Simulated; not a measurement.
## Starting-point dependence of the GW gap of BiTeI (P3m1)

Aim: G0W0 for BiTeI (P3m1) on several starting functionals, at one mesh, band count and screening cutoff.

Calculated with an electronic-structure code; G0W0 on several functionals, plane waves, PAW.

## 1. Set-up

It takes space group P3m1 (No. 156, trigonal). The conventional cell has a = 4.339 Å, b = 4.339 Å, c = 6.854 Å, α = 90.00°, β = 90.00°, γ = 120.00°. Nearest to Bi lie 3 Te at 3.02 Å and 3 I at 3.25 Å. Nearest to Te lie 3 Bi at 3.02 Å. Nearest to I lie 3 Bi at 3.25 Å. Farther neighbours and most contacts between anions are not listed.

Geometry: measured lattice cell, ions relaxed with LDA; the structure entry is the Materials Project's. The runs that relaxed it are not among those shown. Spin-orbit coupling is left out unless a step names it.

## 2. G0W0 on LDA

G0W0 replaces the xc potential by the self-energy, built once from these orbitals. Only a window of levels is corrected, while the sums run over the empty bands that the input names. This step takes PAW set soft_1 files.

This step: G0W0 on LDA, plane waves, PAW; PAW set soft_1.

input.yaml reads:

```yaml
crystal:
  lattice:
    - [4.3391, 0.0, 0.0]
    - [-2.16955, 3.757771, 0.0]
    - [0.0, 0.0, 6.854]
  atoms:
    - { symbol: Bi, position: [0.0, 0.0, 0.921036962] }
    - { symbol: Te, position: [0.6666666667, 0.3333333333, 0.6749445751] }
    - { symbol: I, position: [0.3333333333, 0.6666666667, 0.2233184529] }
kpoints:
  mp_grid: { grid: [6, 6, 2] }
hamiltonian:
  xc: lda
  pseudopotentials: { kind: paw, paw: { folder: soft_1 }, xc_functional: pbe }
scf:
  occupations: { method: fixed }
gw:
  n_empty_bands: 333
  ecut_chi: 120
  qp_bands: [v2, c2]
  qp_kpoints: band_edges
  screening: { model: contour_deformation }
```

Command:

```console
$ dft run input.yaml --threads 3 --pin off --max-ram 92160MiB --backend cuda --events-out ev --progress --plain --runs-dir out --devices 1 --max-vram 13GiB
```

Numbers of over 12 decimals in the logs are rounded to 6 here.

The program printed:

```text
GPUs: using 1 of 1 available (devices: 1).
Engine: dft, x86_64-unknown-linux-gnu
Pseudopotentials: kind: paw
Pseudopotential: Bi, paw, valence charge 15, recommended cutoff 420 eV (normal), soft_1/Bi.paw
Pseudopotential: Te, paw, valence charge 16, recommended cutoff 420 eV (normal), soft_1/Te.paw
Pseudopotential: I, paw, valence charge 17, recommended cutoff 420 eV (normal), soft_1/I.paw
Functional definition: SPW92
  exchange = slater_x
  correlation = pw_c
device memory: the entry about to start is reckoned to put 0.9 GiB on a device that reports 50.2 GiB free (of which the cap on the GPU budget leaves the run 13.0 GiB)
GPU FFT provider: cuFFT
GPU libraries: cuBLAS 13.8.2, cuFFT 12.4.0, cuSOLVER 12.3.4
Crystal: 3 atoms, lattice volume = 111.757 Å³
Basis set: ecut = 420 eV, 2213 PW (Γ)
Bands: 29, of which v1, the nominal top of the filled ones, is band 24 counted from 1 (23 counted from 0)
Symmetry: 6 space group operations
Space group: P3m1 (ITA 156), of the structure as read, at distance tolerance 4.8e-5 Å
k-points: 14 of 72 (time reversal used)
Non-local potential: Bi, projectors of the file, l = 0: 2, l = 1: 2, l = 2: 2, l = 3: 1
Non-local potential: Te, projectors of the file, l = 0: 2, l = 1: 2, l = 2: 2, l = 3: 1
Non-local potential: I, projectors of the file, l = 0: 2, l = 1: 2, l = 2: 2, l = 3: 1
PAW form: soft (Blöchl's): semilocal exchange-correlation on the pseudo side does not see the compensation charge
PAW frozen core: Bi, regenerated for the run's functional, and the local potential with it (the file was generated under x = pbe(κ = 0.804, μ = 0.219515), c = pbe(β = 0.066725))
PAW frozen core: Te, regenerated for the run's functional, and the local potential with it (the file was generated under x = pbe(κ = 0.804, μ = 0.219515), c = pbe(β = 0.066725))
PAW frozen core: I, regenerated for the run's functional, and the local potential with it (the file was generated under x = pbe(κ = 0.804, μ = 0.219515), c = pbe(β = 0.066725))
PAW one-centre angular grid: Bi, 590 points (default); XC on 64 Gauss nodes
PAW one-centre angular grid: Te, 590 points (default); XC on 64 Gauss nodes
PAW one-centre angular grid: I, 590 points (default); XC on 64 Gauss nodes
Initial density: superposition of atomic densities (chi_scale 0.1, normalization cell, long waves kept (reshape's long-wave potential 0.16 eV rms))
Initial wavefunctions: pseudopotential atomic-orbital guess
GPU buffer pool allocated for 43200 grid points (all kernels)
GPU transforms: local potential and band sums: pruned to the plane-wave sphere, on 30×30×45
Functional: x = slater, c = lda
SCF iter   1: F=—  HF=-26274.070321 eV  |F-HF|=—  |Δ(HF+E_count)|=         —  Δρ=4.55e-2  dr2=1.19e1  ethr=3.10e-3  ⟨swp⟩=5.0  Hψ=1507  notcnv=0  defer=33
preconditioner: auto → Resta (q_TF=auto, 2.370 Å⁻¹)  ε∞=3.8  [insulator: Δε(μ)=1.020 eV  Ē_g=8.847 eV  n_scr=22 (ndim 8)  ℏωp=14.9 eV  f_vac=0.036  ε∞_Penn≈3.8]
SCF iter   2: F=—  HF=-26272.022107 eV  |F-HF|=—  |Δ(HF+E_count)|=    2.05e0  Δρ=1.10e-2  dr2=1.20e-1  ethr=3.10e-3  ⟨swp⟩=4.4  Hψ=963  notcnv=0  defer=35
SCF iter   3: F=—  HF=-26272.026231 eV  |F-HF|=—  |Δ(HF+E_count)|=   4.12e-3  Δρ=6.34e-3  dr2=3.84e-2  ethr=2.49e-4  ⟨swp⟩=2.3  Hψ=738  notcnv=0  defer=38
SCF iter   4: F=—  HF=-26272.032413 eV  |F-HF|=—  |Δ(HF+E_count)|=   6.18e-3  Δρ=7.62e-4  dr2=7.70e-4  ethr=8.00e-5  ⟨swp⟩=2.2  Hψ=553  notcnv=0  defer=40
SCF iter   5: F=—  HF=-26272.032395 eV  |F-HF|=—  |Δ(HF+E_count)|=   1.83e-5  Δρ=2.13e-4  dr2=1.14e-4  ethr=1.61e-6  ⟨swp⟩=2.3  Hψ=687  notcnv=0  defer=40
SCF iter   6: F=—  HF=-26272.032418 eV  |F-HF|=—  |Δ(HF+E_count)|=   2.36e-5  Δρ=8.33e-5  dr2=2.76e-5  ethr=2.37e-7  ⟨swp⟩=2.1  Hψ=513  notcnv=0  defer=39
SCF iter   7: F=—  HF=-26272.032415 eV  |F-HF|=—  |Δ(HF+E_count)|=   3.28e-6  Δρ=2.42e-5  dr2=1.42e-6  ethr=5.76e-8  ⟨swp⟩=2.0  Hψ=466  notcnv=0  defer=36
SCF iter   8: F=-26272.032416 eV  HF=-26272.032416 eV  |F-HF|=1.61e-8  |Δ(HF+E_count)|=   4.22e-7  Δρ=6.87e-6  dr2=7.71e-8  ethr=2.08e-10  ⟨swp⟩=13.4  Hψ=2306  notcnv=0
SCF 1 converged in 8 iterations: F = -26272.032416 eV  dr2 = 7.71e-8
  greatest PAW one-centre occupation: 0.999 electrons in one spin orbital (limit 2), on the I atom at site 2 (counted from 0), in its partial waves of l = 2
device memory: the entry about to start is reckoned to put 1.0 GiB on a device that reports 49.1 GiB free (of which the cap on the GPU budget leaves the run 13.0 GiB)
NSCF: frozen V_eff on 14 k-points, pencils in batches of 32, up to order 116
the band table was solved once the SCF had ended and its energy, with any forces and stress, was formed, with the checks that follow a solve (2097 applications of the Hamiltonian). They found nothing against the state; the energy, forces and stress were not computed again (output.eigenvalues in the input reference)
device memory: the entry about to start is reckoned to put 5.5 GiB on a device that reports 49.1 GiB free (of which the cap on the GPU budget leaves the run 13.0 GiB)
NSCF: frozen V_eff on 14 k-points
G₀W₀ screening: q 1/14
[... further progress lines ...]
SCF converged after 8 iterations
Free energy (F): -26272.032416 eV
Harris-Foulkes:  -26272.032416 eV  (|F-HF|=1.61e-8)
Internal energy: -26272.032416 eV  (E = F + TS)
E sigma→0 (E₀):  -26272.032416 eV
Fermi energy:    7.036900 eV
--- Per-component energies (eV) ---
  E_band       = -782.123205
  E_kinetic    = 586.126837
  E_local      = -5366.566278  (includes V_loc(G=0)·N_el)
  E_nonlocal   = 605.261892
  E_hartree    = 2381.348343
  E_xc         = -381.082415
  E_vxc        = -346.279277  (∫ρ·V_xc dr)
  E_paw        = -19495.480939  (= ΣΔE_a)
  E_vpaw       = -1023.356887  (= ΣTr[D̂ρ^β])
  E_aug_tail   = -0.002174  (compensation charges beyond the density's cutoff)
  E_ewald      = -4603.092693
  E_core_change = 1.455012  (= ΣΔE_core)
  E_smearing   = -0.000000  (= −TS)
  E_closure    = 0.000000  (closes the sum)
  Σ components = -26272.032416   (vs F -26272.032416, Δ=0.00e0)
--- Band table (eV; the first three rows and the last of 14) ---
  k-point 0: bands = [... 20 lower, 5.7107, 6.1986, 6.1986, 6.2768, 8.6019, 9.1446, 9.1446, 12.9342, ... 1 higher]
  k-point 1: bands = [... 20 lower, 5.6066, 6.4222, 6.4222, 7.0369, 8.1500, 8.8585, 8.8585, 12.4898, ... 1 higher]
  k-point 2: bands = [... 20 lower, 5.1611, 6.3202, 6.3578, 6.8144, 8.6730, 9.3528, 9.3669, 12.4868, ... 1 higher]
  k-point 13: bands = [... 20 lower, 3.3696, 6.0458, 6.2733, 6.6020, 8.9993, 9.4981, 9.9593, 13.6489, ... 1 higher]
--- G₀W₀: contour deformation, 7 samples at zero and on the imaginary axis and 1 off it, 72 q-points, 333 empty bands' worth ---
  eigenvalues of the whole cell's RPA ε∞ on this k-mesh (on a slab, of 1 + 4πα/V) = 9.5593, 13.9310, 13.9310; static W/v taken at q = 0 is 0.087346
  bands read: the sum over 357 bands ends inside a degenerate multiplet in 2 slots, whose members it reads at an even weight; the widest, k=0: bands 357 to 358 (counted from 1) at 1/2 each
  gw.qp_kpoints: band_edges: 10 of 14 stored k-points solved, in 1 pass; an edge of the gap read off the rows below is read off those points alone
    valence top: of the k-points left out ik 8 came nearest to being solved in a further pass, in band 24 (counted from 1, as in the quasiparticle table): it holds the edge there only if its correction is more favourable than any solved in that band by at least 0.525 eV; those differ by 0.204 eV
    conduction bottom: of the k-points left out ik 8 came nearest to being solved in a further pass, in band 25 (counted from 1, as in the quasiparticle table): it holds the edge there only if its correction is more favourable than any solved in that band by at least 1.217 eV; those differ by 0.054 eV
    ik  band        ε_KS         Σx   Σc(E_QP)       V_xc       Z   E_QP_lin       E_QP  E_QP is
     0    23      6.1986   -15.9976     1.2537   -14.4373  0.7384     5.8898     5.8919  root
     0    24      6.2768   -15.4070     1.0783   -14.1244  0.7372     6.0715     6.0725  root
     0    25      8.6019    -9.8110    -3.3109   -13.4107  0.7645     8.8920     8.8907  root
     0    26      9.1446   -10.3296    -3.4052   -14.0489  0.7541     9.4607     9.4587  root
     1    23      6.4222   -16.2686     1.2065   -14.7430  0.7422     6.1009     6.1031  root
     1    24      7.0369   -15.1195     0.3236   -14.6499  0.7545     6.8906     6.8909  root
     1    25      8.1500   -10.0289    -3.1474   -13.4855  0.7737     8.4606     8.4592  root
     1    26      8.8585   -10.0693    -3.2400   -13.6141  0.7605     9.1648     9.1633  root
     2    23      6.3578   -16.5916     1.3909   -14.8637  0.7381     6.0182     6.0208  root
     2    24      6.8144   -16.0681     0.9562   -14.8692  0.7453     6.5705     6.5717  root
     2    25      8.6730    -9.6378    -3.3581   -13.3108  0.7666     8.9895     8.9879  root
     2    26      9.3528   -10.1500    -3.5989   -14.0948  0.7543     9.7015     9.6986  root
     3    23      6.1622   -16.2886     1.4487   -14.4971  0.7347     5.8165     5.8195  root
     3    24      6.6768   -15.2144     0.7009   -14.3159  0.7479     6.4785     6.4792  root
     3    25      8.9658   -10.4327    -3.3635   -14.1175  0.7620     9.2889     9.2871  root
     3    26      9.4016   -10.4636    -3.4596   -14.2494  0.7520     9.7302     9.7279  root
     4    23      6.2865   -16.6765     1.4855   -14.8324  0.7363     5.9248     5.9279  root
     4    24      6.6150   -15.9757     1.0519   -14.6601  0.7430     6.3499     6.3514  root
     4    25      8.7175    -9.4144    -3.4356   -13.1692  0.7669     9.0385     9.0367  root
     4    26      9.5865    -9.9469    -3.5860   -13.8663  0.7511     9.9224     9.9199  root
     6    23      6.2141   -16.6607     1.5295   -14.7643  0.7350     5.8438     5.8471  root
     6    24      6.5681   -15.9776     1.0930   -14.6080  0.7426     6.2898     6.2914  root
     6    25      8.6148    -9.1090    -3.4252   -12.8481  0.7695     8.9304     8.9287  root
     6    26      9.6078    -9.7537    -3.5785   -13.6599  0.7524     9.9380     9.9356  root
[...]
11    23      5.9488   -16.2050     1.6188   -14.2404  0.7282     5.5996     5.6030  root
    11    24      6.3970   -16.1294     1.2088   -14.6346  0.7400     6.1092     6.1110  root
    11    25      9.3055    -9.3265    -3.5478   -13.1841  0.7594     9.6172     9.6153  root
    11    26      9.7466    -9.3833    -3.7756   -13.4971  0.7516    10.0877    10.0849  root
    13    23      6.2733   -16.3692     1.5134   -14.5103  0.7329     5.9248     5.9278  root
    13    24      6.6020   -16.3530     1.1219   -14.9575  0.7436     6.3268     6.3283  root
    13    25      8.9993    -8.9079    -3.4777   -12.6878  0.7639     9.3031     9.3014  root
    13    26      9.4981    -9.1231    -3.7273   -13.1968  0.7581     9.8471     9.8444  root
```

Elapsed: 30 s, on 1 × NVIDIA H100 80GB HBM3 (shared by 6 runs) with 3 threads of AMD EPYC 7R13 (Zen 3), shared host; peak memory 1.5 GiB; 38 s of CPU time.

This step gave:

```
bands summed                                 : 357
RPA ε∞ on this mesh (eigenvalues)            : 9.559, 13.93, 13.93
plane waves in the screening matrix          : 313
q-points in the mesh                         : 72
G0W0 gap on the mesh                         : 1.568 eV
k of the valence top                         : 0, 0, -0.5
k of the conduction bottom                   : 0, 0, -0.5
starting gap on the mesh                     : 1.113 eV
Z at the valence top                         : 0.7545
Z at the conduction bottom                   : 0.7737
least direct G0W0 gap on the computed points : 1.568 eV
```

The gap on the mesh goes from 1.11 eV to 1.57 eV, a correction of +0.46 eV. Between the two edge states, bare exchange in place of the xc potential would open the gap by 3.93 eV, and correlation takes back 3.47 eV.

[end of part 1 of 2]

[Paths, hosts, dates, memory and timing lines, banners, echoed tables and standing remarks are left out of the program output.]

[Logs are printed without paths, hosts, clocks, repeated set-up lines and the standing remarks that a program may print on its own settings, such as how far it seeks lower states.]

[Runs of the session that timed out or met a known fault of the program may be left out.]

[Cells called generated may have been cut or substituted from an entry of the Crystallography Open Database or the Materials Project.]

[Hosts, paths, dates, database ids (printed as entryN), source tags and the programs' standing remarks are cut or masked in the printed files.]
